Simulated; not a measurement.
# V_B-C_P in BP (F-43m), charge −2

One charge state (−2) of a complex in BP (F-43m), run in a cell of 54 host atoms with 1 site emptied and C put on another atom's site.

Method: plane-wave PAW DFT, r2SCAN; relaxation and single points of a defect supercell at fixed charge in a uniform background.

### Step 1. The starting structure

The cell holds 53 atoms: 26 B, 26 P and 1 C. Its edges and angles: a = 9.623 Å, b = 9.623 Å, c = 9.623 Å, α = 60.0°, β = 60.0°, γ = 60.0°. It derives from BP (space group F-43m). Nearest the centre at fractional (0.625, 0.292, 0.625): C22 at 0.98 Å, P24 at 2.47 Å, P40 at 2.47 Å, P28 at 2.47 Å, B41 at 2.47 Å, B45 at 2.47 Å, B29 at 2.47 Å, B5 at 3.35 Å. The cell carries charge −2.

Known beforehand: the electronic dielectric constant, 9.31, and the static one, 9.42, computed on the host (DFPT, PBEsol, on the r2SCAN cell), and a cell off the functional's own equilibrium shifts the ionic part.

The cell's shortest repeat is 9.6 Å.

The total moment is held at 2 μB.

### Step 2. Relaxation, r2SCAN

Random displacements of about 0.05 Å break the site symmetry at the start, so that the relaxation can reach a distorted minimum if there is one. Forces are taken on a 2×2×2 shifted mesh. The cell holds 2 electrons more than the neutral one, with a uniform background that keeps it neutral on the whole. The moment is locked at 2 μB to get this spin state; other moments, where tried, are runs of their own.

Contents of qm2_M2.relax/input.yaml:

```yaml
crystal:
  lattice:
    - [0.0, 6.80455623, 6.80455623]
    - [6.80455623, 0.0, 6.80455623]
    - [6.80455623, 6.80455623, 0.0]
  atoms:
    - { symbol: B, position: [0.0, 0.0, 0.0] }
    - { symbol: P, position: [0.25, 0.25, 0.25] }
    - { symbol: B, position: [0.0, 0.0, 0.33333333] }
    - { symbol: P, position: [0.25, 0.25, 0.58333333] }
    - { symbol: B, position: [0.0, 0.0, 0.66666667] }
    - { symbol: P, position: [0.25, 0.25, 0.91666667] }
    - { symbol: B, position: [0.0, 0.33333333, 0.0] }
    - { symbol: P, position: [0.25, 0.58333333, 0.25] }
    - { symbol: B, position: [0.0, 0.33333333, 0.33333333] }
    - { symbol: P, position: [0.25, 0.58333333, 0.58333333] }
    - { symbol: B, position: [0.0, 0.33333333, 0.66666667] }
    - { symbol: P, position: [0.25, 0.58333333, 0.91666667] }
    - { symbol: B, position: [0.0, 0.66666667, 0.0] }
    - { symbol: P, position: [0.25, 0.91666667, 0.25] }
    - { symbol: B, position: [0.0, 0.66666667, 0.33333333] }
    - { symbol: P, position: [0.25, 0.91666667, 0.58333333] }
    - { symbol: B, position: [0.0, 0.66666667, 0.66666667] }
    - { symbol: P, position: [0.25, 0.91666667, 0.91666667] }
    - { symbol: B, position: [0.33333333, 0.0, 0.0] }
    - { symbol: P, position: [0.58333333, 0.25, 0.25] }
    - { symbol: B, position: [0.33333333, 0.0, 0.33333333] }
    - { symbol: C, position: [0.58333333, 0.25, 0.58333333] }
    - { symbol: B, position: [0.33333333, 0.0, 0.66666667] }
    - { symbol: P, position: [0.58333333, 0.25, 0.91666667] }
    - { symbol: B, position: [0.33333333, 0.33333333, 0.0] }
    - { symbol: P, position: [0.58333333, 0.58333333, 0.25] }
    - { symbol: B, position: [0.33333333, 0.33333333, 0.33333333] }
    - { symbol: P, position: [0.58333333, 0.58333333, 0.58333333] }
    - { symbol: B, position: [0.33333333, 0.33333333, 0.66666667] }
    - { symbol: P, position: [0.58333333, 0.58333333, 0.91666667] }
    - { symbol: B, position: [0.33333333, 0.66666667, 0.0] }
    - { symbol: P, position: [0.58333333, 0.91666667, 0.25] }
    - { symbol: B, position: [0.33333333, 0.66666667, 0.33333333] }
    - { symbol: P, position: [0.58333333, 0.91666667, 0.58333333] }
    - { symbol: B, position: [0.33333333, 0.66666667, 0.66666667] }
    - { symbol: P, position: [0.58333333, 0.91666667, 0.91666667] }
    - { symbol: B, position: [0.66666667, 0.0, 0.0] }
    - { symbol: P, position: [0.91666667, 0.25, 0.25] }
    - { symbol: B, position: [0.66666667, 0.0, 0.33333333] }
    - { symbol: P, position: [0.91666667, 0.25, 0.58333333] }
    - { symbol: B, position: [0.66666667, 0.0, 0.66666667] }
    - { symbol: P, position: [0.91666667, 0.25, 0.91666667] }
    - { symbol: B, position: [0.66666667, 0.33333333, 0.0] }
    - { symbol: P, position: [0.91666667, 0.58333333, 0.25] }
    - { symbol: B, position: [0.66666667, 0.33333333, 0.33333333] }
    - { symbol: P, position: [0.91666667, 0.58333333, 0.58333333] }
    - { symbol: P, position: [0.91666667, 0.58333333, 0.91666667] }
    - { symbol: B, position: [0.66666667, 0.66666667, 0.0] }
    - { symbol: P, position: [0.91666667, 0.91666667, 0.25] }
    - { symbol: B, position: [0.66666667, 0.66666667, 0.33333333] }
    - { symbol: P, position: [0.91666667, 0.91666667, 0.58333333] }
    - { symbol: B, position: [0.66666667, 0.66666667, 0.66666667] }
    - { symbol: P, position: [0.91666667, 0.91666667, 0.91666667] }
  host:
    repeats: [3, 3, 3]
    atoms:
      - { symbol: B, position: [0.0, 0.0, 0.0] }
      - { symbol: P, position: [0.75, 0.75, 0.75] }
total_charge: -2
basis:
  ecutwfc: 500
  xc_grid: 2
hamiltonian:
  xc: r2scan
  pseudopotentials: { kind: paw, paw: { folder: soft_1 } }
kpoints:
  mp_grid: { grid: [2, 2, 2], shift: [0.5, 0.5, 0.5] }
magnetization:
  spin_polarized: true
  initial_magnetization: 2
  spin_locking: { lock_magnetization: hard }
scf:
  occupations: { method: fixed }
  max_iter: 80
output:
  forces: true
  charged_corrections:
    epsilon: 9.31
    static_epsilon: 9.42
    defect_position: [0.625, 0.291667, 0.625]
relax:
  f_tol: 0.02
  max_steps: 80
  random_displacement: { amplitude: 0.05, seed: 8924 }
checkpoint:
  write: "../qm2_M2.relax.run"
  compress: false
  write_wavefunctions: true
  write_every: 100000
```

The run is started by

```
dft run input.yaml --threads 4 --pin off --max-ram 7536MiB --backend cpu --events-out ev --progress --plain --runs-dir out
```

Numbers of over 12 decimals in the logs are rounded to 6 here.

The log of the run:

```text
[... repeated set-up lines and file paths are left out, and long positions are rounded to six places ...]
Warning: This run holds its total moment fixed (magnetization.spin_locking.lock_magnetization: hard) and mixes its density by anderson or broyden (scf.mixing.algorithm, typed or taken by auto). [...]
Engine: dft, aarch64-unknown-linux-gnu
Pseudopotentials: kind: paw
Pseudopotential: B, paw, valence charge 3, recommended cutoff 500 eV (meta_gga), soft_1/B.paw
Pseudopotential: P, paw, valence charge 5, recommended cutoff 500 eV (meta_gga), soft_1/P.paw
Pseudopotential: C, paw, valence charge 4, recommended cutoff 500 eV (meta_gga), soft_1/C.paw
Functional definition: r2SCAN
  parameter k0 = 0.174
  parameter k1 = 0.065
  parameter a1 = 4.9479
  exchange = r2scan_x(k0 = k0, k1 = k1, a1 = a1)
  correlation = r2scan_c
Crystal: 53 atoms, lattice volume = 630.129 Å³
Basis set: ecut = 500 eV, 16049 PW (Γ), exchange–correlation on 144×144×144 points (8 copies of the dense FFT grid, shifted against one another)
Bands: 161, of which v1, the nominal top of the filled ones, is band 107 counted from 1 (106 counted from 0)
Symmetry: 1 space group operations
k-points: 4 of 8 (time reversal used)
Non-local potential: B, projectors of the file, l = 0: 2, l = 1: 2, l = 2: 1
Non-local potential: P, projectors of the file, l = 0: 2, l = 1: 2, l = 2: 1
Non-local potential: C, projectors of the file, l = 0: 2, l = 1: 2, l = 2: 1
PAW form: soft (Blöchl's): semilocal exchange-correlation on the pseudo side does not see the compensation charge
PAW frozen core: B, regenerated for the run's functional (the file was generated under x = pbe(κ = 0.804, μ = 0.219515), c = pbe(β = 0.066725))
PAW frozen core: P, regenerated for the run's functional (the file was generated under x = pbe(κ = 0.804, μ = 0.219515), c = pbe(β = 0.066725))
PAW frozen core: C, regenerated for the run's functional (the file was generated under x = pbe(κ = 0.804, μ = 0.219515), c = pbe(β = 0.066725))
PAW one-centre angular grid: B, 302 points (default); XC on 223 of its mesh's 2233 points in the sphere
PAW one-centre angular grid: P, 302 points (default); XC on 160 Gauss nodes
PAW one-centre angular grid: C, 302 points (default); XC on 219 of its mesh's 2255 points in the sphere
Initial density: superposition of atomic densities (chi_scale 0.1, normalization cell, long waves kept (reshape's long-wave potential 0.13 eV rms))
Starting moments: Σ|m| = 2 μB on 53 of 53 sites
Initial wavefunctions: pseudopotential atomic-orbital guess
Functional: x = r2scan, c = r2scan; τ floored in thin density (d = 2e-4 eV/Å³)
SCF iter   1: F=—  HF=-24067.059831 eV  |F-HF|=—  |Δ(HF+E_count)|=         —  Δρ=4.13e-2 (↑4.11e-2 ↓4.13e-2)  dr2=4.50e1  dr2_τ=1.38e0  dr2_m=1.66e-1  M=2.000 μB ∫|m|=2.003 μB  β_m=1.20  ethr=3.10e-3  ⟨swp⟩=5.8  Hψ=4682  notcnv=0  defer=386
preconditioner: auto → Resta (q_TF=auto, 2.279 Å⁻¹)  ε∞=4.5  [insulator: Δε(μ)=0.013 eV  Ē_g=11.577 eV  n_scr=136 (ndim 8)  ℏωp=21.6 eV  f_vac=0.000  ε∞_Penn≈4.5]
spin=Collinear: Resta preconditioning applied to the charge; magnetization (m = ρ↑ − ρ↓) channel mixes plain (no charge-response kernel on spin).
SCF iter   2: F=—  HF=-24061.836130 eV  |F-HF|=—  |Δ(HF+E_count)|=    5.22e0  Δρ=2.86e-2 (↑2.83e-2 ↓2.86e-2)  dr2=2.04e1  dr2_τ=4.70e-2  dr2_m=3.69e-2  M=2.000 μB ∫|m|=2.091 μB  β_m=1.20  ethr=3.10e-3  ⟨swp⟩=2.5  Hψ=2042  notcnv=0  defer=398  κ⁻¹=1.0e0(r=1)
SCF iter   3: F=—  HF=-24058.989646 eV  |F-HF|=—  |Δ(HF+E_count)|=    2.85e0  Δρ=1.09e-2 (↑1.09e-2 ↓1.09e-2)  dr2=2.62e0  dr2_τ=9.29e-2  dr2_m=3.21e-2  M=2.000 μB ∫|m|=2.198 μB  β_m=1.20  ethr=3.10e-3  ⟨swp⟩=2.6  Hψ=1846  notcnv=0  defer=403  κ⁻¹=9.1e-2(r=2)
SCF iter   4: F=—  HF=-24058.914279 eV  |F-HF|=—  |Δ(HF+E_count)|=   7.54e-2  Δρ=5.26e-3 (↑5.23e-3 ↓5.26e-3)  dr2=7.00e-1  dr2_τ=2.54e-3  dr2_m=1.00e-3  M=2.000 μB ∫|m|=2.190 μB  β_m=1.20  ethr=1.22e-3  ⟨swp⟩=2.9  Hψ=1971  notcnv=0  defer=413  κ⁻¹=1.5e-2(r=3)
SCF iter   5: F=—  HF=-24058.893881 eV  |F-HF|=—  |Δ(HF+E_count)|=   2.04e-2  Δρ=1.92e-3 (↑1.90e-3 ↓1.92e-3)  dr2=9.61e-2  dr2_τ=3.73e-4  dr2_m=8.72e-4  M=2.000 μB ∫|m|=2.149 μB  β_m=1.20  ethr=3.27e-4  ⟨swp⟩=2.0  Hψ=1578  notcnv=0  defer=416  κ⁻¹=3.9e-3(r=4)
SCF iter   6: F=—  HF=-24058.903604 eV  |F-HF|=—  |Δ(HF+E_count)|=   9.72e-3  Δρ=7.83e-4 (↑7.44e-4 ↓7.83e-4)  dr2=9.19e-3  dr2_τ=2.02e-4  dr2_m=1.97e-4  M=2.000 μB ∫|m|=2.148 μB  β_m=1.20  ethr=4.49e-5  ⟨swp⟩=2.4  Hψ=1702  notcnv=0  defer=416  κ⁻¹=2.9e-4(r=5)
SCF iter   7: F=—  HF=-24058.907312 eV  |F-HF|=—  |Δ(HF+E_count)|=   3.71e-3  Δρ=4.19e-4 (↑4.18e-4 ↓4.19e-4)  dr2=2.10e-3  dr2_τ=6.26e-5  dr2_m=2.35e-5  M=2.000 μB ∫|m|=2.152 μB  β_m=1.20  ethr=4.29e-6  ⟨swp⟩=2.8  Hψ=1934  notcnv=0  defer=416  κ⁻¹=4.9e-5(r=6)
SCF iter   8: F=—  HF=-24058.908550 eV  |F-HF|=—  |Δ(HF+E_count)|=   1.24e-3  Δρ=2.11e-4 (↑2.05e-4 ↓2.11e-4)  dr2=5.53e-4  dr2_τ=1.27e-5  dr2_m=4.54e-6  M=2.000 μB ∫|m|=2.153 μB  β_m=1.20  ethr=9.81e-7  ⟨swp⟩=2.0  Hψ=1617  notcnv=0  defer=416  κ⁻¹=1.3e-5(r=7)
SCF iter   9: F=—  HF=-24058.908919 eV  |F-HF|=—  |Δ(HF+E_count)|=   3.69e-4  Δρ=5.92e-5 (↑5.92e-5 ↓5.39e-5)  dr2=5.46e-5  dr2_τ=4.07e-7  dr2_m=1.56e-6  M=2.000 μB ∫|m|=2.152 μB  β_m=1.20  ethr=2.59e-7  ⟨swp⟩=2.0  Hψ=1571  notcnv=0  defer=416  κ⁻¹=2.6e-6(r=8)
SCF iter  10: F=—  HF=-24058.908949 eV  |F-HF|=—  |Δ(HF+E_count)|=   3.06e-5  Δρ=1.70e-5 (↑1.70e-5 ↓1.62e-5)  dr2=5.43e-6  dr2_τ=1.47e-7  dr2_m=3.47e-7  M=2.000 μB ∫|m|=2.152 μB  β_m=1.20  ethr=4.67e-9  ⟨swp⟩=5.0  Hψ=3909  notcnv=0  κ⁻¹=7.1e-7(r=8)
SCF iter  11: F=-24058.908947 eV  HF=-24058.908949 eV  |F-HF|=2.25e-6  |Δ(HF+E_count)|=   2.53e-8  Δρ=9.85e-6 (↑8.65e-6 ↓9.85e-6)  dr2=2.35e-6  dr2_τ=8.78e-8  dr2_m=5.01e-8  M=2.000 μB ∫|m|=2.152 μB  ethr=2.54e-9  ⟨swp⟩=4.1  Hψ=3030  notcnv=0
SCF 1 converged in 11 iterations: F = -24058.908947 eV  dr2 = 2.35e-6
  greatest PAW one-centre occupation: 0.792 electrons in one spin orbital (limit 2), on the P atom at site 39 (counted from 0), in its partial waves of l = 0
relax step   1: F+E_penalty+E_count = -24058.90894698 eV  Δ(F+E_penalty+E_count) = +0.000e0 eV  max|allowed force component| = 2.615e0 eV/Å  Δτ_max = 0.0000 Å  (11 SCF iters, dr2 threshold 1.00e-5 eV, accepted)
[... the SCF cycles and remarks between the steps are left out from here to the last step ...]
relax step   2: F+E_penalty+E_count = -24060.97695142 eV  Δ(F+E_penalty+E_count) = -2.068e0 eV  max|allowed force component| = 1.585e0 eV/Å  Δτ_max = 0.1949 Å  (7 SCF iters, dr2 threshold 1.00e-4 eV, accepted)
[...]
SCF iter   3: F=—  HF=-24061.924367 eV  |F-HF|=—  |Δ(HF+E_count)|=   5.16e-6  Δρ=7.94e-5 (↑2.69e-5 ↓7.94e-5)  dr2=1.28e-4  dr2_τ=2.69e-7  dr2_m=5.79e-6  M=2.000 μB ∫|m|=2.225 μB  β_m=1.20  ethr=3.35e-8  ⟨swp⟩=2.5  Hψ=1598  notcnv=0  defer=412  κ⁻¹=2.7e-1(r=2)
SCF iter   4: F=—  HF=-24061.924358 eV  |F-HF|=—  |Δ(HF+E_count)|=   9.21e-6  Δρ=2.28e-5 (↑1.25e-5 ↓2.28e-5)  dr2=8.69e-6  dr2_τ=7.71e-8  dr2_m=1.07e-6  M=2.000 μB ∫|m|=2.225 μB  β_m=1.20  ethr=3.35e-8  ⟨swp⟩=3.8  Hψ=2175  notcnv=0  defer=413  κ⁻¹=1.1e-3(r=3)
SCF iter   5: F=—  HF=-24061.924360 eV  |F-HF|=—  |Δ(HF+E_count)|=   2.73e-6  Δρ=1.20e-5 (↑8.46e-6 ↓1.20e-5)  dr2=3.14e-6  dr2_τ=1.82e-8  dr2_m=2.01e-7  M=2.000 μB ∫|m|=2.225 μB  β_m=1.20  ethr=4.06e-9  ⟨swp⟩=3.0  Hψ=1760  notcnv=0  defer=413  κ⁻¹=9.1e-4(r=4)
SCF iter   6: F=—  HF=-24061.924361 eV  |F-HF|=—  |Δ(HF+E_count)|=   1.28e-7  Δρ=3.36e-6 (↑2.32e-6 ↓3.36e-6)  dr2=1.68e-7  dr2_τ=9.18e-10  dr2_m=8.15e-9  M=2.000 μB ∫|m|=2.225 μB  β_m=1.20  ethr=1.47e-9  ⟨swp⟩=3.2  Hψ=1899  notcnv=0  defer=413  κ⁻¹=1.3e-4(r=5)
SCF iter   7: F=—  HF=-24061.924361 eV  |F-HF|=—  |Δ(HF+E_count)|=   6.88e-8  Δρ=1.95e-6 (↑1.15e-6 ↓1.95e-6)  dr2=6.05e-8  dr2_τ=2.54e-10  dr2_m=3.79e-9  M=2.000 μB ∫|m|=2.225 μB  β_m=1.20  ethr=4.67e-11  ⟨swp⟩=5.0  Hψ=3408  notcnv=0  κ⁻¹=6.0e-5(r=6)
SCF iter   8: F=-24061.924361 eV  HF=-24061.924361 eV  |F-HF|=1.86e-10  |Δ(HF+E_count)|=   2.88e-8  Δρ=7.84e-7 (↑5.05e-7 ↓7.84e-7)  dr2=1.13e-8  dr2_τ=8.02e-11  dr2_m=7.60e-10  M=2.000 μB ∫|m|=2.225 μB  ethr=2.83e-11  ⟨swp⟩=5.0  Hψ=3450  notcnv=0
SCF 10 converged in 8 iterations: F = -24061.924361 eV  dr2 = 1.13e-8
relax step  10: F+E_penalty+E_count = -24061.92436072 eV  Δ(F+E_penalty+E_count) = -7.801e-6 eV  max|allowed force component| = 2.402e-3 eV/Å  Δτ_max = 0.0010 Å  (8 SCF iters, accepted)
NSCF: frozen V_eff on 4 k-points
the band table was solved once a step of the walk had ended and its energy, with any forces and stress, was formed, with the checks that follow a solve (8052 applications of the Hamiltonian). They found nothing against the state; [...]
iter 1 solved again at ethr=5.30e-12 eV; its pass at ethr=3.10e-3 eV (dr2=1.13e-8 eV) is discarded
SCF iter   1: F=—  HF=-24061.924361 eV  |F-HF|=—  |Δ(HF+E_count)|=         —  Δρ=7.84e-7 (↑5.06e-7 ↓7.84e-7)  dr2=1.13e-8  dr2_τ=8.02e-11  dr2_m=7.63e-10  M=2.000 μB ∫|m|=2.225 μB  β_m=1.20  ethr=5.30e-12  ⟨swp⟩=1.0  Hψ=3600  notcnv=0
SCF iter   2: F=-24061.924361 eV  HF=-24061.924361 eV  |F-HF|=5.61e-9  |Δ(HF+E_count)|=   4.44e-9  Δρ=8.00e-7 (↑4.07e-7 ↓8.00e-7)  dr2=1.57e-8  dr2_τ=3.01e-11  dr2_m=4.07e-10  M=2.000 μB ∫|m|=2.225 μB  ethr=5.29e-12  ⟨swp⟩=4.0  Hψ=2870  notcnv=0
SCF 11 converged in 2 iterations: F = -24061.924361 eV  dr2 = 1.57e-8
NSCF: frozen V_eff on 4 k-points
the band table was solved once a step of the walk had ended and its energy, with any forces and stress, was formed, with the checks that follow a solve (4890 applications of the Hamiltonian). They found nothing against the state; [...]
SCF converged after 2 iterations
Stability not checked: this state was not tested for a lower state beside it, because the mixer in use, unlike msr1, does not test its closes by its own steps (another_mixer; see scf.mixing.algorithm and scf.lower_state_search)
Magnetization: 2.0000 μB (108.0000 up, 106.0000 down)
Absolute magnetization: 2.2263 μB (∫|ρ↑−ρ↓|, with the PAW one-centre terms)
Spin contamination: 0.0184 ħ² per cell (⟨S²⟩ above its minimum at these occupations)
Per-site moments (μB) at R_I (Å): [(-0.000412198, 0.811796), (0.017543, 0.805629), (-0.00109057, 0.808506), [... 50 left out ...]
Free energy (F): -24061.924361 eV
Harris-Foulkes:  -24061.924361 eV  (|F-HF|=5.61e-9)
Internal energy: -24061.924361 eV  (E = F + TS)
E sigma→0 (E₀):  -24061.924361 eV
Fermi energy:    10.033011 (↑ 9.639275, ↓ 10.033011) eV
--- Per-component energies (eV) ---
  E_band       = 453.661181
  E_kinetic    = 3237.310037
  E_local      = -1800.167789  (includes V_loc(G=0)·N_el)
  E_nonlocal   = 1040.384880
  E_hartree    = 516.564328
  E_xc         = -2698.200365
  E_vxc        = -2915.685504  (∫ρ·V_xc dr)
  E_paw        = -16888.636189  (= ΣΔE_a)
  E_vpaw       = -274.458088  (= ΣTr[D̂ρ^β])
  E_aug_tail   = 0.000008  (compensation charges beyond the density's cutoff)
  E_vtau       = 133.149002  (kinetic-family band-sum trace: ∫τ·v_τ [+ j·A + Jᵃ·Aᵃ] dr)
  E_ewald      = -7466.313101
  E_core_change = -2.866170  (= ΣΔE_core)
  E_smearing   = -0.000000  (= −TS)
  E_closure    = 0.000000  (closes the sum)
  E_deformation_potential = -31.677941  (in the stress; not in F)
  Σ components = -24061.924361   (vs F -24061.924361, Δ=0.00e0)
--- Forces (eV/Å), atoms counted from 1 ---
  atom   1  B     -0.00010224     0.00004083    -0.00058927
  atom   2  P      0.00062225     0.00177333    -0.00053786
  [... 2 atoms left out ...]
  atom   5  B      0.00057781    -0.00023641     0.00051216
  [... 16 atoms left out ...]
  atom  22  C      0.00065241     0.00066079     0.00137525
  [... 1 atom left out ...]
  atom  24  P     -0.00142709     0.00155501    -0.00136047
  [... 3 atoms left out ...]
  atom  28  P     -0.00069468    -0.00069926    -0.00016905
  atom  29  B      0.00241507    -0.00152375    -0.00243824
  [... 7 atoms left out ...]
  atom  37  B      0.00097447    -0.00142865     0.00060399
  [... 2 atoms left out ...]
  atom  40  P     -0.00015989     0.00019958    -0.00169821
  atom  41  B     -0.00124772     0.00140701    -0.00194977
  [... 3 atoms left out ...]
  atom  45  B      0.00015362    -0.00094107     0.00119315
  [... 5 atoms left out ...]
  atom  51  P     -0.00032922    -0.00083960    -0.00064707
  [... 2 atoms left out ...]
  max |Σ_I F_I| component: 4.82e-3 eV/Å
--- Charged-cell corrections in eV (Makov–Payne, q = -2.000 e, ε = 9.420) ---
  F (periodic)     = -24061.924361  (uncorrected; the corrections below are reported, never added to it)
  E_corr1          = +1.029977  (monopole, q²α_M/2εL)
  F Makov-Payne    = -24060.894384  (F + E_corr1; no measured alignment; for a localised charge, not one spread in a band: unchecked)
  no potential alignment in this run, which stands beside a crystal: run the host's input off dft write-host-input, and read the two finished runs by dft place-levels (neither reads a slab, a wire or a sheet, whose cell leaves a vacuum)
--- Band table (eV; the first three rows and the last of 8) ---
  k-point 0 ↑: bands = ["-7.2598", "-6.2326", "-5.6280", "-5.5867", [... 153 left out ...] "15.2802", "15.2872", "15.5894", "15.5914"]
  k-point 1 ↑: bands = ["-6.9276", "-6.5767", "-6.2268", "-5.8922", [... 153 left out ...] "15.2275", "15.3109", "15.3571", "15.4802"]
  [... further k-points left out ...]
--- Relaxed structure (10 steps of the walk, 10 accepted, 0 SCFs on fresh bases) ---
  F+E_penalty+E_count = -24061.92436072 eV   max|allowed force component| = 2.402e-3 eV/Å
  atoms:
    - { symbol: B, position: [0.000554, 0.000693, -0.000518] }
    - { symbol: P, position: [0.249780, 0.250747, 0.248665] }
    [... 2 atoms left out ...]
    - { symbol: B, position: [-0.000607, 0.004135, 0.664941] }
    [... 16 atoms left out ...]
    - { symbol: C, position: [0.566724, 0.232679, 0.565942] }
    [... 1 atom left out ...]
    - { symbol: P, position: [0.585548, 0.251786, 0.914130] }
    [... 3 atoms left out ...]
    - { symbol: P, position: [0.587360, 0.580470, 0.584013] }
    - { symbol: B, position: [0.362639, 0.320347, 0.653740] }
    [... 7 atoms left out ...]
    - { symbol: B, position: [0.665539, 0.003136, 1.7096201446908932e-5] }
    [... 2 atoms left out ...]
    - { symbol: P, position: [0.914547, 0.253425, 0.583841] }
    - { symbol: B, position: [0.654405, 0.028571, 0.653736] }
    [... 3 atoms left out ...]
    - { symbol: B, position: [0.654479, 0.320406, 0.361973] }
    [... 5 atoms left out ...]
    - { symbol: P, position: [0.912251, 0.923162, 0.582746] }
    [... 2 atoms left out ...]
```

Run time: 8.4 min. Hardware: 4 threads of Arm Neoverse V2, shared host; peak memory 3.5 GiB; 33 min of CPU time.

The steps of the relaxation:

| step | energy less that of the first step (eV) | largest force component (eV/Å) |
| --- | --- | --- |
| 1 | 0.0000 | 2.6152 |
| 2 | -2.0680 | 1.5855 |
| 3 | -2.9469 | 0.5489 |
| 4 | -3.0112 | 0.1534 |
| 5 | -3.0153 | 0.0171 |
| 6 | -3.0153 | 0.0171 |
| 7 | -3.0154 | 0.0038 |
| 8 | -3.0154 | 0.0028 |
| 9 | -3.0154 | 0.0022 |
| 10 | -3.0154 | 0.0024 |

The atoms that moved most (Å, from the sites as typed, ahead of the random displacement, the mean shift of all atoms taken out):

| atom | dx | dy | dz | length |
| --- | --- | --- | --- | --- |
| C22 | -0.233 | -0.233 | -0.235 | 0.405 |
| B45 | 0.110 | 0.110 | -0.175 | 0.235 |
| B29 | -0.173 | 0.110 | 0.107 | 0.231 |
| B41 | 0.109 | -0.173 | 0.107 | 0.231 |
| P10 | -0.036 | 0.043 | 0.010 | 0.057 |
| P51 | 0.043 | -0.036 | 0.010 | 0.057 |
| P26 | 0.009 | 0.043 | -0.034 | 0.056 |
| P38 | 0.043 | 0.009 | -0.034 | 0.055 |

The largest force component ends at 0.0024 eV/Å, within the tolerance of 0.02 eV/Å. The energy fell by 3.02 eV, counted from the randomly displaced start.

The atoms nearest to the centre after the run:

```
atom  distance (Å)
 C22         1.385
 B29         2.282
 B45         2.286
 B41         2.287
 P28         2.460
 P24         2.461
 P40         2.464
 P10         3.295
  P6         3.296
 P36         3.299
 P26         3.301
 P51         3.301
 P38         3.304
 B35         3.331
  B5         3.337
 B25         3.343
```

(Part 1 of 2 ends here.)

[Logs are printed without paths, hosts, clocks, repeated set-up lines and the standing remarks that a program may print on its own settings, such as how far it seeks lower states.]

[Hosts, paths, dates, database ids (printed as entryN), source tags and the programs' standing remarks are cut or masked in the printed files.]

[A defect's name tells the site on which it was built; relaxed atoms can leave that site.]

[For some hosts the program warned that the k-mesh of the response run may be too coarse for force constants and the static dielectric constant; such warnings are not shown here.]
